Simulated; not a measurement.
**Preparing CsBr (Pm-3m) as a host crystal**

Aim: the runs on the perfect crystal CsBr (Pm-3m) that a defect calculation needs first.

Calculated with an electronic-structure code; plane-wave PAW DFT, PBE; relaxation of the host's cell and atoms; PAW set soft_1, in the first sound run; inputs show where later runs differ.

**1. Set-up**

Symmetry: Pm-3m, No. 221, cubic system. Conventional cell: a = 4.326 Å, b = 4.326 Å, c = 4.326 Å, α = 90.00°, β = 90.00°, γ = 90.00°. Nearest to Cs lie 8 Br at 3.75 Å. Nearest to Br lie 8 Cs at 3.75 Å. Farther neighbours and most contacts between anions are not listed.

**2. Host cell relaxation**

Cell and atoms are relaxed together, until forces and stress fall under their thresholds.

Contents of cell/input.yaml:

```yaml
crystal:
  lattice:
    - [4.3256222, 0.0, 0.0]
    - [0.0, 4.3256222, 0.0]
    - [0.0, 0.0, 4.3256222]
  atoms:
    - { symbol: Cs, position: [0.0, 0.0, 0.0] }
    - { symbol: Br, position: [0.5, 0.5, 0.5] }
basis:
  ecutwfc: 420
  xc_grid: 2
hamiltonian:
  xc: pbe
  pseudopotentials: { kind: paw, paw: { folder: soft_1 } }
kpoints:
  mp_grid: { grid: [7, 7, 7] }
scf:
  occupations: { method: fixed }
  max_iter: 100
relax:
  f_tol: 0.005
  max_steps: 60
  cell: {}
output:
  forces: true
  stress: true
checkpoint:
  write: "../cell.run"
  compress: false
  write_wavefunctions: false
  write_every: 100000
```

Command:

```console
> dft run input.yaml --threads 4 --pin off --max-ram 17899MiB --backend cpu --events-out ev --progress --plain --runs-dir out
```

Numbers of over 12 decimals in the logs are rounded to 6 here.

Log:

```text
[... repeated set-up lines and file paths are left out, and long positions are rounded to six places ...]
Engine: dft, aarch64-unknown-linux-gnu
Pseudopotentials: kind: paw
Pseudopotential: Cs, paw, valence charge 9, recommended cutoff 420 eV (normal), soft_1/Cs.paw
Pseudopotential: Br, paw, valence charge 7, recommended cutoff 420 eV (normal), soft_1/Br.paw
Functional definition: PBE
  parameter kappa = 0.804
  parameter beta = 0.066725
  exchange = pbe_x(kappa = kappa, mu = beta*pi^2/3)
  correlation = pbe_c(beta = beta)
Crystal: 2 atoms, lattice volume = 80.937 Å³
Basis set: ecut = 420 eV, 1575 PW (Γ), exchange–correlation on 60×60×60 points (8 copies of the dense FFT grid, shifted against one another)
Bands: 12, of which v1, the nominal top of the filled ones, is band 8 counted from 1 (7 counted from 0)
Symmetry: 48 space group operations
Space group: Pm-3m (ITA 221), of the structure as read, at distance tolerance 4.3e-5 Å
k-points: 20 of 343
Non-local potential: Cs, projectors of the file, l = 0: 3, l = 1: 2, l = 2: 2, l = 3: 2
Non-local potential: Br, projectors of the file, l = 0: 2, l = 1: 2, l = 2: 2
PAW form: soft (Blöchl's): semilocal exchange-correlation on the pseudo side does not see the compensation charge
PAW one-centre angular grid: Cs, 194 points (default); XC on 64 Gauss nodes
PAW one-centre angular grid: Br, 110 points (default); XC on 64 Gauss nodes
Initial density: superposition of atomic densities (chi_scale 0.1, normalization cell, long waves kept (reshape's long-wave potential 0.00 eV rms))
Initial wavefunctions: pseudopotential atomic-orbital guess
Functional: x = pbe(κ = 0.804, μ = 0.219515), c = pbe(β = 0.066725)
SCF iter   1: F=—  HF=-8458.066991 eV  |F-HF|=—  |Δ(HF+E_count)|=         —  Δρ=2.71e-2  dr2=1.16e0  ethr=3.10e-3  ⟨swp⟩=5.2  Hψ=1313  notcnv=0  defer=32
preconditioner: auto → Resta (q_TF=auto, 2.082 Å⁻¹)  ε∞=2.9  [insulator: Δε(μ)=3.295 eV  Ē_g=11.297 eV  n_scr=18 (ndim 8)  ℏωp=15.4 eV  f_vac=0.001  ε∞_Penn≈2.9]
SCF iter   2: F=—  HF=-8457.679234 eV  |F-HF|=—  |Δ(HF+E_count)|=   3.88e-1  Δρ=9.24e-3  dr2=1.41e-1  ethr=3.10e-3  ⟨swp⟩=3.2  Hψ=582  notcnv=0  defer=34
SCF iter   3: F=—  HF=-8457.630456 eV  |F-HF|=—  |Δ(HF+E_count)|=   4.88e-2  Δρ=2.84e-3  dr2=1.03e-2  ethr=8.78e-4  ⟨swp⟩=2.8  Hψ=445  notcnv=0  defer=36
SCF iter   4: F=—  HF=-8457.631522 eV  |F-HF|=—  |Δ(HF+E_count)|=   1.07e-3  Δρ=5.30e-4  dr2=2.74e-4  ethr=6.46e-5  ⟨swp⟩=2.0  Hψ=532  notcnv=0  defer=37
SCF iter   5: F=—  HF=-8457.631839 eV  |F-HF|=—  |Δ(HF+E_count)|=   3.17e-4  Δρ=1.06e-4  dr2=1.20e-5  ethr=1.71e-6  ⟨swp⟩=2.0  Hψ=424  notcnv=0  defer=36
SCF iter   6: F=—  HF=-8457.631838 eV  |F-HF|=—  |Δ(HF+E_count)|=   1.81e-6  Δρ=1.47e-5  dr2=1.52e-7  ethr=7.51e-8  ⟨swp⟩=2.0  Hψ=384  notcnv=0  defer=29
SCF iter   7: F=-8457.631838 eV  HF=-8457.631838 eV  |F-HF|=4.42e-9  |Δ(HF+E_count)|=   3.37e-7  Δρ=2.35e-6  dr2=4.44e-9  ethr=6.25e-10  ⟨swp⟩=4.0  Hψ=784  notcnv=0
SCF 1 converged in 7 iterations: F = -8457.631838 eV  dr2 = 4.44e-9
  greatest PAW one-centre occupation: 0.926 electrons in one spin orbital (limit 2), on the Cs atom at site 0 (counted from 0), in its partial waves of l = 0
relax step   1: F+E_penalty+E_count = -8457.63183795 eV  Δ(F+E_penalty+E_count) = +0.000e0 eV  max|allowed force component| = 5.259e-31 eV/Å  Δτ_max = 0.0000 Å  P = +0.603 GPa  Ω = 80.937 Å³  (7 SCF iters, dr2 threshold 1.00e-7 eV, accepted)
[... the SCF cycles and remarks between the steps are left out from here to the last step ...]
relax step   2: F+E_penalty+E_count = -8457.63578601 eV  Δ(F+E_penalty+E_count) = -3.948e-3 eV  max|allowed force component| = 1.972e-31 eV/Å  Δτ_max = 0.0000 Å  P = +0.368 GPa  Ω = 82.251 Å³  energy of the carried Pulay correction = -1.962e-5 eV  (4 SCF iters, dr2 threshold 2.00e-7 eV, accepted)
relax step   3: F+E_penalty+E_count = -8457.63834742 eV  Δ(F+E_penalty+E_count) = -2.561e-3 eV  max|allowed force component| = 1.726e-31 eV/Å  Δτ_max = 0.0000 Å  P = +0.029 GPa  Ω = 84.392 Å³  energy of the carried Pulay correction = -5.093e-5 eV  (4 SCF iters, dr2 threshold 2.00e-7 eV, accepted)
Initial wavefunctions: pseudopotential atomic-orbital guess (no wavefunctions were taken with the density)
iter 1 solved again at ethr=7.51e-7 eV; its pass at ethr=3.10e-3 eV (dr2=1.20e-4 eV) is discarded
SCF iter   1: F=—  HF=-8457.638413 eV  |F-HF|=—  |Δ(HF+E_count)|=         —  Δρ=2.26e-5  dr2=1.07e-7  ethr=7.51e-7  ⟨swp⟩=3.3  Hψ=1990  notcnv=0  defer=35
eigensolver tolerance schedule: the retry pair's looser diagonalisation over-reported the residual by 1118.22 of it (diagonalisation noise at 0.37 of the residual, at the tolerance the schedule requests for it); [...]
SCF iter   2: F=—  HF=-8457.638396 eV  |F-HF|=—  |Δ(HF+E_count)|=   1.67e-5  Δρ=1.24e-5  dr2=4.07e-8  ethr=6.71e-10  ⟨swp⟩=2.9  Hψ=462  notcnv=0  defer=33
SCF iter   3: F=—  HF=-8457.638397 eV  |F-HF|=—  |Δ(HF+E_count)|=   8.64e-7  Δρ=1.22e-6  dr2=5.46e-10  ethr=2.54e-10  ⟨swp⟩=2.1  Hψ=374  notcnv=0  defer=33
SCF iter   4: F=—  HF=-8457.638397 eV  |F-HF|=—  |Δ(HF+E_count)|=   1.06e-8  Δρ=4.91e-7  dr2=7.90e-11  ethr=3.41e-12  ⟨swp⟩=2.1  Hψ=381  notcnv=0  defer=33
SCF iter   5: F=-8457.638397 eV  HF=-8457.638397 eV  |F-HF|=9.09e-12  |Δ(HF+E_count)|=   1.65e-9  Δρ=3.23e-8  dr2=4.39e-13  ethr=1.00e-12  ⟨swp⟩=6.0  Hψ=1078  notcnv=0
SCF 4 converged in 5 iterations: F = -8457.638397 eV  dr2 = 4.39e-13
relax step   4: F+E_penalty+E_count = -8457.63839668 eV  Δ(F+E_penalty+E_count) = -4.926e-5 eV  max|allowed force component| = 3.698e-31 eV/Å  Δτ_max = 0.0000 Å  P = +0.029 GPa  Ω = 84.392 Å³  stress off target by 2.88e-2 GPa  SCF on the basis re-selected at this cell (its energy is not comparable with the rows above)  (5 SCF iters)
basis re-selected at this cell: Δ(F+E_penalty+E_count) = -4.926e-5 eV, ΔP = +0.000 GPa vs the last step (what re-selecting the basis moved, of the pressure what is left beyond the Pulay correction that the steps carried, after the strain that the cell walked [...]
SCF converged after 5 iterations
Free energy (F): -8457.638397 eV
Harris-Foulkes:  -8457.638397 eV  (|F-HF|=9.09e-12)
Internal energy: -8457.638397 eV  (E = F + TS)
E sigma→0 (E₀):  -8457.638397 eV
Fermi energy:    2.558850 eV
--- Per-component energies (eV) ---
  E_band       = -65.796758
  E_kinetic    = 276.127592
  E_local      = -414.262606  (includes V_loc(G=0)·N_el)
  E_nonlocal   = 74.110686
  E_hartree    = 129.150549
  E_xc         = -377.479860
  E_vxc        = -247.796228  (∫ρ·V_xc dr)
  E_paw        = -7373.989349  (= ΣΔE_a)
  E_vpaw       = -12.277289  (= ΣTr[D̂ρ^β])
  E_aug_tail   = -0.000004  (compensation charges beyond the density's cutoff)
  E_ewald      = -771.295404
  E_smearing   = -0.000000  (= −TS)
  E_closure    = 0.000000  (closes the sum)
  Σ components = -8457.638397   (vs F -8457.638397, Δ=0.00e0)
--- Forces (eV/Å), atoms counted from 1 ---
  atom   1  Cs    -0.00000000     0.00000000     0.00000000
  atom   2  Br    -0.00000000     0.00000000     0.00000000
  max |Σ_I F_I| component: 9.70e-31 eV/Å
--- Stress (GPa, compression-positive) ---
        0.028755       0.000000       0.000000
        0.000000       0.028755      -0.000000
        0.000000      -0.000000       0.028755
  P = ⅓ Tr σ = 0.0288 GPa (0.288 kbar)
--- Relaxed structure (3 steps of the walk, 3 accepted, 1 SCFs on fresh bases) ---
  F+E_penalty+E_count = -8457.63839668 eV   max|allowed force component| = 3.698e-31 eV/Å   (the final SCF, on the basis selected at the relaxed cell)
  cell:  # Å, volume = 84.3916 Å³
    - [4.386314, 0, 0]
    - [0, 4.386314, 0.0]
    - [0, 0.0, 4.386314]
  atoms:
    - { symbol: Cs, position: [0, 0, 0] }
    - { symbol: Br, position: [0.5, 0.5, 0.5] }
```

Wall time 1.6 s (4 threads of Arm Neoverse V1, shared host); peak memory 0.34 GiB.

Relaxation path:

| step | energy less that of the first step (eV) | largest force component (eV/Å) | pressure (GPa) | volume (Å³) |
| --- | --- | --- | --- | --- |
| 1 | 0.0000 | 0.0000 | 0.60 | 80.94 |
| 2 | -0.0039 | 0.0000 | 0.37 | 82.25 |
| 3 | -0.0065 | 0.0000 | 0.03 | 84.39 |
| 4* | -0.0066 | 0.0000 | 0.03 | 84.39 |

Relaxation steps marked * repeat the geometry before them on a plane-wave basis chosen anew for their cell, so energy and pressure can jump there.

Forces are held to the 48 operations that the run works with; a distortion that breaks them can't arise in this run.

| conventional cell, symmetrised | before | after | change |
| --- | --- | --- | --- |
| a (Å) | 4.326 | 4.386 | +1.4 % |
| b (Å) | 4.326 | 4.386 | +1.4 % |
| c (Å) | 4.326 | 4.386 | +1.4 % |
| volume (Å³/atom) | 40.47 | 42.20 | +4.3 % |

The relaxed structure:

```xyz
2
Lattice="4.3863 0.0000 0.0000 0.0000 4.3863 0.0000 0.0000 0.0000 4.3863" Properties=species:S:1:pos:R:3 pbc="T T T"
Cs    0.0000    0.0000    0.0000
Br    2.1932    2.1932    2.1932
```

Numbers from this step:

```
pressure : 0.02876 GPa
```

The relaxation ends with a pressure of 0.03 GPa.

**3. Dielectric tensors of the host**

The response to a uniform electric field gives the electronic dielectric tensor.

This step: plane-wave PAW DFPT, PBEsol; dielectric tensors, Born charges and zone-centre modes of the host; PAW set soft_1.

Contents of eps/input.yaml:

```yaml
crystal:
  lattice:
    - [4.3863135234, 0.0, 0.0]
    - [0.0, 4.3863135234, 0.0]
    - [0.0, 0.0, 4.3863135234]
  atoms:
    - { symbol: Cs, position: [0.0, 0.0, 0.0] }
    - { symbol: Br, position: [0.5, 0.5, 0.5] }
basis:
  ecutwfc: 420
hamiltonian:
  xc: pbesol
  pseudopotentials: { kind: paw, paw: { folder: soft_1 }, xc_functional: pbe }
kpoints:
  mp_grid: { grid: [6, 6, 6] }
scf:
  occupations: { method: fixed }
  max_iter: 100
phonons:
  method: dfpt
  dielectric: true
  rigid_motions: translations
```

Log:

```text
[...]
Crystal: 2 atoms, lattice volume = 84.392 Å³
Basis set: ecut = 420 eV, 1647 PW (Γ), exchange–correlation on 60×60×60 points (8 copies of the dense FFT grid, shifted against one another)
Bands: 12, of which v1, the nominal top of the filled ones, is band 8 counted from 1 (7 counted from 0)
Symmetry: 48 space group operations
k-points: 40 of 216 (irreducible under 8 space group operations, time reversal used)
[...]
SCF iter   1: F=—  HF=-8326.434851 eV  |F-HF|=—  |Δ(HF+E_count)|=         —  Δρ=2.79e-2  dr2=1.32e0  ethr=3.10e-3  ⟨swp⟩=5.3  Hψ=2636  notcnv=0  defer=70
[...]
SCF iter   8: F=-8325.940765 eV  HF=-8325.940765 eV  |F-HF|=9.09e-11  |Δ(HF+E_count)|=   5.31e-9  Δρ=2.12e-7  dr2=2.78e-11  ethr=1.00e-12  ⟨swp⟩=7.1  Hψ=3649  notcnv=0
SCF 1 converged in 8 iterations: F = -8325.940765 eV  dr2 = 2.78e-11
[...]
DFPT response loops at Γ: preconditioner auto → none (the input reference at scf.mixing.eps_inf says where Resta's filter doesn't serve); β = 0.50; Broyden in place of MSR1
── the response to a field inside a basis, on 6×6×6 k-points: an SCF that follows is theirs, and a resumed run solves both again ──
Bands: 9, of which v1, the nominal top of the filled ones, is band 8 counted from 1 (7 counted from 0)
k-points: 10 of 216
[...]
Eigensolver: Dense (10 Hₖ)
SCF iter   1: F=—  HF=-8325.939771 eV  |F-HF|=—  |Δ(HF+E_count)|=         —  Δρ=3.60e-5  dr2=1.89e-7  ethr=1.00e-1
SCF iter   2: F=-8325.939774 eV  HF=-8325.939773 eV  |F-HF|=7.23e-7  |Δ(HF+E_count)|=   1.97e-6  Δρ=1.89e-5  dr2=5.67e-8  ethr=1.18e-9
SCF 1 converged in 2 iterations: F = -8325.939774 eV  dr2 = 5.67e-8
[...]
SCF converged after 8 iterations
Free energy (F): -8325.940765 eV
[...]
Internal energy: -8325.940765 eV  (E = F + TS)
E sigma→0 (E₀):  -8325.940765 eV
Fermi energy:    2.463015 eV
[...]
--- Band table (eV; the first three rows and the last of 40) ---
  k-point 0: bands = [... 4 lower, -3.9896, 2.4424, 2.4424, 2.4424, 6.5467, 7.3418, 7.3418, 11.3537]
  k-point 1: bands = [... 4 lower, -3.9690, 2.0670, 2.4039, 2.4039, 7.1625, 7.5082, 7.8872, 11.1818]
  [... further k-points left out ...]
--- Phonons (Γ-DFPT): 2 representative perturbations + reference, on 40 of 216 k-points (Σ response iterations 6) ---
  k mesh reduced under 8 symmetry operations, with k and −k counted as one. Each operation leaves every solved perturbation unchanged. A smaller set is not considered because the run solves the response to a homogeneous field
  ASR residual: 6.327e-5 → 0.000e0 eV/Å²; symmetrization residual: 1.806e-6 eV/Å²
  ASR residual per site (eV/Å²): 6.33e-5 1.33e-5
  Γ frequencies (cm⁻¹): 0.00 0.00 0.00 47.20 47.20 47.20
  ε∞ (high-frequency dielectric tensor):
        2.984549     0.000000     0.000000
        0.000000     2.984549     0.000000
        0.000000     0.000000     2.984549
  ε⁰ (static dielectric tensor: ions relaxed, cell fixed):
       12.128735    -0.000000    -0.000000
       -0.000000    12.128735     0.000000
       -0.000000     0.000000    12.128735
  ε⁰ − ε∞ (ionic part):
        9.144187    -0.000000    -0.000000
       -0.000000     9.144187     0.000000
       -0.000000     0.000000     9.144187
  softest optical mode at Γ: 47.20 cm⁻¹; the repairs (sum rule, projections) moved no ω² at Γ by more than (0.41 cm⁻¹)²
  Born effective charges Z* (e; rows j = field, columns β = displacement):
    site 0:
         1.32032    0.00000   -0.00000
        -0.00000    1.32032    0.00000
         0.00000    0.00000    1.32032
    site 1:
        -1.32032   -0.00000    0.00000
         0.00000   -1.32032    0.00000
         0.00000    0.00000   -1.32032
  Z* charge neutrality: 1.137e-3 e pre-enforcement
  solved inside a basis spanned on kpoints, on 6×6×6 k-points, its susceptibility summed on 10×10×10: ε∞ is read to err by 6.7e-3, Z* by 1.0e-2 e (field_mesh: kpoints solves on kpoints); Z* is corrected for what the basis lacks
  optical modes at Γ without the LO–TO term, one row a degenerate level:
      ω (cm⁻¹)  modes    IR ((D/Å)²/amu)
         47.20      3             2.4178
  optical modes at Γ + LO–TO along q̂ = [1.0000, 0.0000, 0.0000]:
      ω (cm⁻¹)  modes    IR ((D/Å)²/amu)
         47.20      2             1.6119
         95.14      1             0.8059
  optical modes at Γ + LO–TO along q̂ = [0.0000, 1.0000, 0.0000]:
      ω (cm⁻¹)  modes    IR ((D/Å)²/amu)
         47.20      2             1.6119
         95.14      1             0.8059
  optical modes at Γ + LO–TO along q̂ = [0.0000, 0.0000, 1.0000]:
      ω (cm⁻¹)  modes    IR ((D/Å)²/amu)
         47.20      2             1.6119
         95.14      1             0.8059
```

The job ended after 8.4 s (4 threads; peak memory 0.5 GiB; 30 s of CPU time).

In the SCF lines HF is the Harris–Foulkes energy and dr2 the Hartree energy of the density residual, in eV; the loop may stop once dr2 is under the threshold and the program's other checks hold. Hψ counts applications of the Hamiltonian.

Electronic dielectric tensor:

```
2.98 0.00 0.00
0.00 2.98 0.00
0.00 0.00 2.98
```

Static dielectric tensor:

```
12.13  0.00  0.00
 0.00 12.13  0.00
 0.00  0.00 12.13
```

The electronic dielectric tensor is isotropic, 2.98. The static dielectric tensor is isotropic, 12.13.

(Continued in part 2 of 2.)

[Logs are printed without paths, hosts, clocks, repeated set-up lines and the standing remarks that a program may print on its own settings, such as how far it seeks lower states.]

[Hosts, paths, dates, database ids (printed as entryN), source tags and the programs' standing remarks are cut or masked in the printed files.]

[Runs of the host that timed out are not shown.]

[For some hosts the program warned that the k-mesh of the response run may be too coarse for force constants and the static dielectric constant; such warnings are not always shown.]
